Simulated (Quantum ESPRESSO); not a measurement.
# Bands by layer and vacuum level of monolayer Sc2CCl2, part 4 of 9

How far below the vacuum do the levels of monolayer Sc2CCl2 lie, and where along the normal do they sit?

Quantum ESPRESSO 7.5; DFT, PBEsol, plane waves, ultrasoft GBRV pseudopotentials, scalar-relativistic.

So far, gap on the k-mesh (eV): step 2 (the crystal that the slab is cut from) 0.821.

**6. Projected DOS and spectra**

projwfc.x splits the states by atom and shell, which the spectra need, since each shell has its own cross section.

Input file projwfc.in:

```
&projwfc
  prefix = 'pes'
  outdir = './tmp'
  filpdos = 'pes'
  ngauss = 0
  degauss = 0.00882
  DeltaE = 0.05
  Emin = -29.72
  Emax = 12.28
/
```

The run is started by

```
OMP_NUM_THREADS=1 mpirun -n 4 projwfc.x -in projwfc.in > projwfc.out
```

Log:

```text
[banner, memory and clock lines left out]
Program PROJWFC v.7.5 starts

          URL

     ./tmp/pes.save/

     IMPORTANT: XC functional enforced from input :
     Exchange-correlation= PBESOL
                           (   1   4  10   8   0   0   0)
     Any further DFT definition will be discarded
     Please, verify this is what you really want

     Check: negative core charge=   -0.000002

     negative rho (up, down):  3.084E-02 0.000E+00

     Gaussian broadening (read from input): ngauss,degauss=   0    0.008820

     Calling projwave ....
     one sub-group per band group will be used

     linear algebra parallelized on   4 procs

  Problem Sizes
  natomwfc =           38
  nx       =           19
  nbnd     =           28
  nkstot   =           19
  npwx     =         1501
  nkb      =           80

     Atomic states used for projection
     (read from pseudopotential files):

     state #   1: atom   1 (Cl ), wfc  1 (l=0 m= 1)
     state #   2: atom   1 (Cl ), wfc  2 (l=1 m= 1)
     state #   3: atom   1 (Cl ), wfc  2 (l=1 m= 2)
     state #   4: atom   1 (Cl ), wfc  2 (l=1 m= 3)
     state #   5: atom   2 (Sc ), wfc  1 (l=0 m= 1)
     state #   6: atom   2 (Sc ), wfc  2 (l=1 m= 1)
     state #   7: atom   2 (Sc ), wfc  2 (l=1 m= 2)
     state #   8: atom   2 (Sc ), wfc  2 (l=1 m= 3)
     state #   9: atom   2 (Sc ), wfc  3 (l=0 m= 1)
     state #  10: atom   2 (Sc ), wfc  4 (l=2 m= 1)
     state #  11: atom   2 (Sc ), wfc  4 (l=2 m= 2)
     state #  12: atom   2 (Sc ), wfc  4 (l=2 m= 3)
     state #  13: atom   2 (Sc ), wfc  4 (l=2 m= 4)
     state #  14: atom   2 (Sc ), wfc  4 (l=2 m= 5)
     state #  15: atom   2 (Sc ), wfc  5 (l=1 m= 1)
     state #  16: atom   2 (Sc ), wfc  5 (l=1 m= 2)
     state #  17: atom   2 (Sc ), wfc  5 (l=1 m= 3)
     state #  18: atom   3 (C  ), wfc  1 (l=0 m= 1)
     state #  19: atom   3 (C  ), wfc  2 (l=1 m= 1)
     state #  20: atom   3 (C  ), wfc  2 (l=1 m= 2)
     state #  21: atom   3 (C  ), wfc  2 (l=1 m= 3)
     state #  22: atom   4 (Sc ), wfc  1 (l=0 m= 1)
     state #  23: atom   4 (Sc ), wfc  2 (l=1 m= 1)
     state #  24: atom   4 (Sc ), wfc  2 (l=1 m= 2)
     state #  25: atom   4 (Sc ), wfc  2 (l=1 m= 3)
     state #  26: atom   4 (Sc ), wfc  3 (l=0 m= 1)
     state #  27: atom   4 (Sc ), wfc  4 (l=2 m= 1)
     state #  28: atom   4 (Sc ), wfc  4 (l=2 m= 2)
     state #  29: atom   4 (Sc ), wfc  4 (l=2 m= 3)
     state #  30: atom   4 (Sc ), wfc  4 (l=2 m= 4)
     state #  31: atom   4 (Sc ), wfc  4 (l=2 m= 5)
     state #  32: atom   4 (Sc ), wfc  5 (l=1 m= 1)
     state #  33: atom   4 (Sc ), wfc  5 (l=1 m= 2)
     state #  34: atom   4 (Sc ), wfc  5 (l=1 m= 3)
     state #  35: atom   5 (Cl ), wfc  1 (l=0 m= 1)
     state #  36: atom   5 (Cl ), wfc  2 (l=1 m= 1)
     state #  37: atom   5 (Cl ), wfc  2 (l=1 m= 2)
     state #  38: atom   5 (Cl ), wfc  2 (l=1 m= 3)

 k =   0.0000000000  0.0000000000  0.0000000000
==== e(   1) =   -48.09201 eV ====
     psi = 0.466*[#   5]+0.466*[#  22]+0.017*[#   9]+0.017*[#  26]+0.015*[#  15]
          +0.015*[#  32]
    |psi|^2 = 1.000
==== e(   2) =   -48.03607 eV ====
     psi = 0.455*[#   5]+0.455*[#  22]+0.027*[#  15]+0.027*[#  32]+0.016*[#  19]
          +0.004*[#   9]+0.004*[#  26]+0.003*[#  10]+0.003*[#  27]+0.002*[#   2]
          +0.002*[#  36]
    |psi|^2 = 1.000
==== e(   3) =   -27.04278 eV ====
     psi = 0.484*[#   6]+0.484*[#  23]+0.009*[#  15]+0.009*[#  32]+0.006*[#  18]
          +0.002*[#   1]+0.002*[#  35]+0.002*[#   2]+0.002*[#  36]
    |psi|^2 = 1.000
==== e(   4) =   -26.73019 eV ====
     psi = 0.490*[#   6]+0.490*[#  23]+0.006*[#   9]+0.006*[#  26]+0.002*[#   1]
          +0.002*[#  35]+0.001*[#   2]+0.001*[#  36]
    |psi|^2 = 1.000
==== e(   5) =   -26.71494 eV ====
     psi = 0.247*[#   7]+0.247*[#   8]+0.247*[#  24]+0.247*[#  25]+0.003*[#  16]
          +0.003*[#  17]+0.003*[#  33]+0.003*[#  34]
    |psi|^2 = 1.000
==== e(   6) =   -26.71494 eV ====
     psi = 0.247*[#   7]+0.247*[#   8]+0.247*[#  24]+0.247*[#  25]+0.003*[#  16]
          +0.003*[#  17]+0.003*[#  33]+0.003*[#  34]
    |psi|^2 = 1.000
==== e(   7) =   -26.66745 eV ====
     psi = 0.244*[#   7]+0.244*[#   8]+0.244*[#  24]+0.244*[#  25]+0.004*[#  16]
          +0.004*[#  17]+0.004*[#  33]+0.004*[#  34]+0.002*[#  20]+0.002*[#  21]

    |psi|^2 = 1.000
==== e(   8) =   -26.66745 eV ====
     psi = 0.244*[#   7]+0.244*[#   8]+0.244*[#  24]+0.244*[#  25]+0.004*[#  16]
          +0.004*[#  17]+0.004*[#  33]+0.004*[#  34]+0.002*[#  20]+0.002*[#  21]

    |psi|^2 = 1.000
==== e(   9) =   -15.71346 eV ====
     psi = 0.354*[#   1]+0.354*[#  35]+0.100*[#   9]+0.100*[#  26]+0.038*[#  15]
          +0.038*[#  32]+0.003*[#   6]+0.003*[#  23]+0.002*[#   5]+0.002*[#  22]
          +0.002*[#  18]+0.001*[#   2]+0.001*[#  36]
    |psi|^2 = 1.000
==== e(  10) =   -15.67528 eV ====
     psi = 0.334*[#   1]+0.334*[#  35]+0.118*[#  15]+0.118*[#  32]+0.038*[#   9]
          +0.038*[#  26]+0.005*[#   6]+0.005*[#  23]+0.004*[#   5]+0.004*[#  22]

    |psi|^2 = 1.000
==== e(  11) =    -8.93864 eV ====
     psi = 0.412*[#  18]+0.126*[#   9]+0.126*[#  26]+0.116*[#  15]+0.116*[#  32]
          +0.021*[#   5]+0.021*[#  22]+0.010*[#   1]+0.010*[#  35]+0.009*[#   6]
          +0.009*[#  23]+0.007*[#   2]+0.007*[#  36]+0.004*[#  10]+0.004*[#  27]

    |psi|^2 = 0.999
==== e(  12) =    -4.83443 eV ====
     psi = 0.317*[#   2]+0.317*[#  36]+0.104*[#  19]+0.077*[#  10]+0.077*[#  27]
          +0.034*[#   9]+0.034*[#  26]+0.011*[#   1]+0.011*[#  35]+0.007*[#   5]
          +0.007*[#  22]
    |psi|^2 = 0.997
==== e(  13) =    -3.87071 eV ====
     psi = 0.438*[#   2]+0.438*[#  36]+0.078*[#  18]+0.014*[#  10]+0.014*[#  27]
          +0.002*[#   6]+0.002*[#  23]+0.001*[#   1]+0.001*[#  35]+0.001*[#   5]
          +0.001*[#   9]+0.001*[#  22]+0.001*[#  26]
    |psi|^2 = 0.995
==== e(  14) =    -2.56467 eV ====
     psi = 0.188*[#   3]+0.188*[#   4]+0.188*[#  37]+0.188*[#  38]+0.033*[#  13]
          +0.033*[#  14]+0.033*[#  30]+0.033*[#  31]+0.026*[#  20]+0.026*[#  21]
          +0.014*[#  11]+0.014*[#  12]+0.014*[#  28]+0.014*[#  29]
    |psi|^2 = 0.997
==== e(  15) =    -2.56467 eV ====
     psi = 0.188*[#   3]+0.188*[#   4]+0.188*[#  37]+0.188*[#  38]+0.033*[#  13]
          +0.033*[#  14]+0.033*[#  30]+0.033*[#  31]+0.026*[#  20]+0.026*[#  21]
          +0.014*[#  11]+0.014*[#  12]+0.014*[#  28]+0.014*[#  29]
    |psi|^2 = 0.997
==== e(  16) =    -2.36080 eV ====
     psi = 0.222*[#   3]+0.222*[#   4]+0.222*[#  37]+0.222*[#  38]+0.017*[#  13]
          +0.017*[#  14]+0.017*[#  30]+0.017*[#  31]+0.009*[#  11]+0.009*[#  12]
          +0.009*[#  28]+0.009*[#  29]
    |psi|^2 = 0.996
[...]
+0.025*[#  37]+0.025*[#  38]
[...]
+0.025*[#  37]+0.025*[#  38]
[...]
+0.004*[#  16]+0.004*[#  17]+0.004*[#  33]+0.004*[#  34]
[...]
+0.004*[#  16]+0.004*[#  17]+0.004*[#  33]+0.004*[#  34]
[...]
+0.039*[#   9]+0.039*[#  26]+0.035*[#  15]+0.035*[#  32]
[...]
k =   0.0000000000  0.0962250450  0.0000000000
[...]
+0.001*[#   8]+0.001*[#  24]+0.001*[#  25]
[...]
+0.003*[#  17]+0.003*[#  33]+0.003*[#  34]
[...]
+0.002*[#   9]+0.002*[#  26]+0.002*[#  19]
[...]
+0.002*[#   9]+0.002*[#  26]+0.001*[#  20]+0.001*[#  21]
[...]
+0.003*[#  16]+0.003*[#  17]+0.003*[#  33]+0.003*[#  34]
[...]
+0.002*[#  12]+0.002*[#  28]+0.002*[#  29]
[...]
+0.001*[#  35]+0.001*[#   9]+0.001*[#  22]+0.001*[#  26]
[...]
+0.002*[#  35]+0.002*[#   9]+0.002*[#  26]+0.001*[#  19]
[...]
+0.004*[#  35]
[...]
+0.001*[#  17]+0.001*[#  33]+0.001*[#  34]
[...]
+0.001*[#  34]
[...]
+0.001*[#  34]
[...]
+0.001*[#  33]+0.001*[#  34]
[...]
+0.003*[#  17]+0.003*[#  33]+0.003*[#  34]
[...]
+0.001*[#   9]+0.001*[#  26]+0.001*[#   2]+0.001*[#  36]
[...]
+0.004*[#  37]+0.004*[#  38]+0.002*[#  20]+0.002*[#  21]
[...]
+0.001*[#  16]+0.001*[#  17]+0.001*[#  33]+0.001*[#  34]
[...]
+0.003*[#  35]+0.001*[#   9]+0.001*[#  26]
[...]
+0.002*[#  32]+0.002*[#  18]+0.001*[#   9]+0.001*[#  26]
[...]
+0.026*[#  37]+0.026*[#  38]
[...]
+0.003*[#  16]+0.003*[#  17]+0.003*[#  33]+0.003*[#  34]
[...]
+0.006*[#  28]+0.006*[#  29]+0.001*[#   5]+0.001*[#  22]
[...]
k =   0.0000000000  0.1924500900  0.0000000000
[...]
+0.001*[#  35]
[...]
+0.001*[#  36]
[...]
+0.036*[#  23]+0.005*[#   9]+0.005*[#  26]
[...]
+0.001*[#  25]
[...]
+0.001*[#  34]
[...]
+0.001*[#   5]+0.001*[#  22]
[...]
+0.002*[#  34]
[...]
+0.003*[#   5]+0.003*[#  22]
[...]
+0.001*[#  32]
[...]
+0.003*[#   1]+0.003*[#  35]
[...]
+0.002*[#  36]
[...]
+0.025*[#  37]+0.025*[#  38]
[...]
k =   0.0000000000  0.2886751350  0.0000000000
[...]
+0.001*[#  35]+0.001*[#  36]
[...]
+0.001*[#  30]+0.001*[#  31]
[...]
+0.001*[#  30]+0.001*[#  31]
[...]
+0.001*[#  21]
[...]
+0.003*[#  38]+0.002*[#  18]
[...]
+0.001*[#  34]
[...]
k =   0.0000000000  0.3849001800  0.0000000000
[...]
k =   0.0000000000  0.4811252250  0.0000000000
[...]
k =   0.0000000000 -0.5773502700  0.0000000000
[...]
k =   0.0833333333  0.1443375675  0.0000000000
[...]
k =   0.0833333333  0.2405626125  0.0000000000
[...]
+0.004*[#  35]
[...]
k =   0.0833333333  0.3367876575  0.0000000000
[...]
+0.004*[#  34]
[...]
+0.002*[#  33]+0.00
[... cut ...]
(  14) =    -3.98294 eV ====
[...]
+0.001*[#  25]
[...]
+0.001*[#  32]+0.001*[#  10]+0.001*[#  27]+0.001*[#  36]
[...]
+0.001*[#  25]
[...]
+0.002*[#  25]+0.001*[#  15]+0.001*[#  32]
[...]
+0.009*[#   4]+0.009*[#  37]+0.009*[#  38]+0.005*[#  19]
[...]
+0.002*[#  19]+0.002*[#  32]+0.001*[#  18]
[...]
+0.003*[#  35]
[...]
+0.004*[#  15]+0.004*[#  32]+0.003*[#   9]+0.003*[#  26]
[...]
+0.001*[#  16]+0.001*[#  17]+0.001*[#  33]+0.001*[#  34]
[...]
+0.001*[#  26]
[...]
k =   0.0833333333  0.5292377475  0.0000000000
[...]
+0.001*[#  17]+0.001*[#  33]+0.001*[#  34]
[...]
+0.002*[#  32]+0.001*[#   1]+0.001*[#  35]
[...]
+0.001*[#  24]+0.001*[#  25]+0.001*[#  18]
[...]
+0.001*[#  37]+0.001*[#  38]
[...]
+0.002*[#   5]+0.002*[#  22]+0.001*[#  18]
[...]
+0.002*[#  24]+0.002*[#  25]
[...]
+0.001*[#  24]+0.001*[#  25]+0.001*[#   9]+0.001*[#  26]
[...]
+0.002*[#  10]+0.002*[#  27]
[...]
+0.001*[#   9]+0.001*[#  20]+0.001*[#  21]+0.001*[#  26]
[...]
+0.002*[#  24]+0.002*[#  25]+0.002*[#  32]
[...]
+0.010*[#   4]+0.010*[#  37]+0.010*[#  38]
[...]
+0.002*[#  33]+0.002*[#  34]
[...]
psi = 0.143*[#  13]+0.143*[#  14]+0.143*[#  30]+0.143*[#  31]+0.056*[#  11]
[...]
+0.002*[#   9]+0.002*[#  26]+0.002*[#  15]+0.002*[#  32]
    |psi|^2 = 0.976
==== e(  24) =     4.45070 eV ====
     psi = 0.166*[#  13]+0.166*[#  14]+0.166*[#  30]+0.166*[#  31]+0.052*[#  10]
[...]
+0.001*[#   9]+0.001*[#  26]
    |psi|^2 = 0.987
==== e(  25) =     4.71621 eV ====
     psi = 0.182*[#  10]+0.182*[#  27]+0.069*[#  13]+0.069*[#  14]+0.069*[#  30]
[...]
+0.003*[#  33]+0.003*[#  34]
    |psi|^2 = 0.975
==== e(  26) =     4.76965 eV ====
     psi = 0.122*[#  10]+0.122*[#  27]+0.102*[#  13]+0.102*[#  14]+0.102*[#  30]
[...]
+0.003*[#  33]+0.003*[#  34]+0.001*[#  15]+0.001*[#  32]
    |psi|^2 = 0.979
==== e(  27) =     4.96374 eV ====
     psi = 0.152*[#  11]+0.152*[#  12]+0.152*[#  28]+0.152*[#  29]+0.047*[#  13]
[...]
+0.010*[#  38]+0.006*[#   9]+0.006*[#  26]+0.006*[#  19]+0.001*[#   1]
          +0.001*[#  35]
    |psi|^2 = 0.980
==== e(  28) =     5.67177 eV ====
     psi = 0.068*[#  11]+0.068*[#  12]+0.068*[#  28]+0.068*[#  29]+0.065*[#  13]
          +0.065*[#  14]+0.065*[#  30]+0.065*[#  31]+0.036*[#   2]+0.036*[#  36]
          +0.030*[#   1]+0.031*[#  16]+0.031*[#  17]+0.031*[#  33]+0.031*[#  34]
          +0.030*[#  35]+0.025*[#  18]+0.015*[#   9]+0.015*[#  26]+0.014*[#  15]
          +0.014*[#  32]+0.013*[#  19]+0.012*[#  20]+0.012*[#  21]+0.009*[#  10]
          +0.009*[#  27]+0.003*[#   3]+0.003*[#   4]+0.003*[#  37]+0.003*[#  38]
          +0.001*[#   5]+0.001*[#  22]
    |psi|^2 = 0.940

 k =   0.1666666667  0.2886751350  0.0000000000
==== e(   1) =   -48.06344 eV ====
     psi = 0.439*[#   5]+0.439*[#  22]+0.024*[#  16]+0.024*[#  17]+0.024*[#  33]
          +0.024*[#  34]+0.005*[#  15]+0.005*[#  32]+0.004*[#  20]+0.004*[#  21]
          +0.002*[#   9]+0.002*[#  26]
    |psi|^2 = 1.000
==== e(   2) =   -48.02616 eV ====
     psi = 0.464*[#   5]+0.464*[#  22]+0.010*[#   9]+0.010*[#  26]+0.010*[#  15]
          +0.010*[#  32]+0.007*[#  19]+0.004*[#  16]+0.004*[#  17]+0.004*[#  33]
          +0.004*[#  34]
    |psi|^2 = 1.000
==== e(   3) =   -26.98833 eV ====
     psi = 0.373*[#   6]+0.373*[#  23]+0.057*[#
```

Run time: 2 s. Hardware: 4 MPI ranks of Intel Xeon Platinum 8259CL at 2.50GHz (Skylake/Cascade Lake), shared host; 7.2 s of CPU time.

Numbers from this step:

* zero of energy: valence-band maximum
* gap from the DOS mesh: 0.758 eV
* share of occupied states in no projected shell: 0.0019 of the occupied states in the window

The DOS has structure finer than the step of the table below, so its rows give means over 1 eV, whole bins alone (the curve runs from -28.8 to 3.80 eV). Peaks (eV: height): total -26.7: 30.6, -15.0: 8.86, -3.7: 8.54, -0.8: 7.86; Cl 3p -4.7: 3.68, -3.7: 6.87, -2.9: 4.38, -0.9: 0.908; Sc 3d -0.8: 2.62, 1.9: 1.74, 2.6: 2.09, 3.4: 1.89; C 2p -1.7: 1.5, -0.8: 3.92; Sc 4p -15.0: 0.857, -7.9: 0.688, -3.8: 0.370, -0.8: 0.452.

Table of DOS by E, zero at the valence-band maximum; means over each step; 7 of 9 lines; values in states/eV/cell:

```
E (eV)   total    Cl 3p    Sc 3d     C 2p    Sc 4p     C 2s    Sc 4s
   -28       0        0        0        0        0        0        0
   -27    11.4   0.0351   0.0213   0.0635   0.0916   0.0160   0.0214
   -26   0.625  0.00162   7.5e-4  0.00148  0.00702   3.5e-5   8.3e-4
   -25       0        0        0        0        0        0        0
   -24       0        0        0        0        0        0        0
   -23       0        0        0        0        0        0        0
   -22       0        0        0        0        0        0        0
   -21       0        0        0        0        0        0        0
   -20       0        0        0        0        0        0        0
   -19       0        0        0        0        0        0        0
   -18       0        0        0        0        0        0        0
   -17       0        0        0        0        0        0        0
   -16   0.295   5.1e-4  0.00222   1.0e-4   0.0521   1.1e-4   0.0323
   -15    3.70  0.00521    0.144   3.8e-4    0.451   9.8e-4    0.100
   -14       0        0        0        0        0        0        0
   -13       0        0        0        0        0        0        0
   -12       0        0        0        0        0        0        0
   -11       0        0        0        0        0        0        0
   -10       0        0        0        0        0        0        0
    -9   0.343  0.00402   0.0144   4.9e-4   0.0956    0.148   0.0743
    -8    1.66  0.00947    0.278  0.00189    0.376    0.877    0.105
    -7  3.1e-4        0   7.0e-5        0   5.3e-5   1.8e-4   1.9e-6
    -6  1.5e-4   1.1e-4   1.7e-5   5.6e-6   3.8e-6        0   1.1e-5
    -5    2.29     1.78    0.211   0.0453    0.123   0.0125   0.0948
    -4    5.42     4.30    0.488    0.132    0.237   0.0449    0.113
    -3    3.81     3.26    0.356   0.0319   0.0879   0.0131   0.0314
    -2    1.58    0.585    0.300    0.519    0.128  0.00258   0.0444
    -1    3.82    0.352     1.27     1.89    0.229  0.00546   0.0592
     0    1.07   0.0878    0.386    0.550   0.0369   4.5e-4  0.00323
     1   0.630   0.0348    0.554   0.0223  0.00302   1.3e-4   5.2e-4
     2    1.28   0.0830     1.09   0.0655  0.00533   1.9e-4  0.00285
     3    1.90    0.115     1.64   0.0627   0.0262   9.4e-4  0.00390
```

Simulated valence spectra by photon energy, shown to 13 eV, since a deeper line would dwarf them at some energies; the 100 % can be that line's tail at the edge; this run's widths, added to any smearing of the DOS itself: Gaussian 0.45 eV, Lorentzian 0.1 eV plus 0.08 an eV of depth. Intensity against binding energy, zero at the valence-band maximum; values in % of the maximum within 13 eV:

```
binding energy (eV)  21.2 eV  100 eV  1486.7 eV  5950 eV
               -1.0     1.78    1.85       1.50     1.78
               -0.5     3.60    3.49       2.01     2.23
                0.0     23.7    21.3       5.74     4.91
                0.5     77.6    68.9       14.0     10.9
                1.0     81.9    72.7       18.3     15.6
                1.5     44.8    38.9       14.6     14.0
                2.0     31.8    28.8       18.6     17.6
                2.5     55.8    55.3       51.0     46.3
                3.0     75.6    75.1       72.9     67.8
                3.5     90.5    90.3       90.6     89.5
                4.0     89.3    89.5       88.6     88.7
                4.5     60.9    61.1       60.1     59.9
                5.0     39.2    39.5       39.0     38.7
                5.5     13.4    14.0       14.1     14.8
                6.0     5.37    6.21       6.60     7.67
                6.5     3.44    4.71       5.00     6.40
                7.0     3.32    5.72       5.41     7.34
                7.5     5.74    12.0       9.21     12.6
                8.0     8.59    19.4       14.3     20.1
                8.5     5.59    13.3       11.6     17.9
                9.0     2.63    6.46       7.02     11.6
                9.5     1.35    3.34       4.61     8.01
               10.0    0.871    2.33       4.03     7.42
               10.5    0.643    1.97       4.07     7.93
               11.0    0.507    1.87       4.45     9.11
               11.5        -    1.94       5.12     11.0
               12.0        -    2.15       6.21     14.0
               12.5        -    2.58       7.99     18.8
```

Maxima picked by a test of local sharpness, so broad peaks and shoulders can be missing; peaks within 0.45 eV of a curve's cut are left out. Valence peaks, by row:

```
photon energy (eV)  binding energy (eV)  height (% of the maximum within 13 eV)  main shell  its share (%)
              21.2                7.975                                   8.619       Sc 3d          59.56
              21.2                3.725                                     100       Cl 3p          84.66
              21.2               0.7754                                   98.74        C 2p          47.57
               100                26.73                                   82.17       Sc 3p          98.94
               100                15.08                                   24.67       Cl 3s          84.64
               100                7.975                                   19.36        C 2s          52.71
               100                3.725                                     100       Cl 3p           78.6
               100               0.7754                                   87.44       Sc 3d          67.11
              1487                26.73                                   260.2       Sc 3p           99.6
              1487                15.08                                   88.72       Cl 3s          95.56
              1487                8.075                                   14.39        C 2s             63
              1487                3.725                                     100       Cl 3p          90.04
              1487               0.8254                                   19.83       Cl 3p          54.74
              5950                26.73                                   298.7       Sc 3p          99.28
              5950                15.08                                   239.7       Cl 3s          97.76
              5950                8.125                                   20.48        C 2s          54.42
              5950                3.725                                     100       Cl 3p          79.19
              5950               0.8754                                    16.4       Cl 3p          59.11
```

(Continued in part 5 of 9.)

[Logs are printed without paths, hosts, clocks, repeated set-up lines and the standing remarks that a program may print on its own settings, such as how far it seeks lower states.]

[Hosts, paths, dates, database ids (printed as entryN), source tags and the programs' standing remarks are cut or masked in the printed files.]

[Maps of the electrostatic potential energy from the unnamed code leave out the sawtooth potential of an applied field or a dipole correction, so their vacuum need not be flat; work functions include it.]
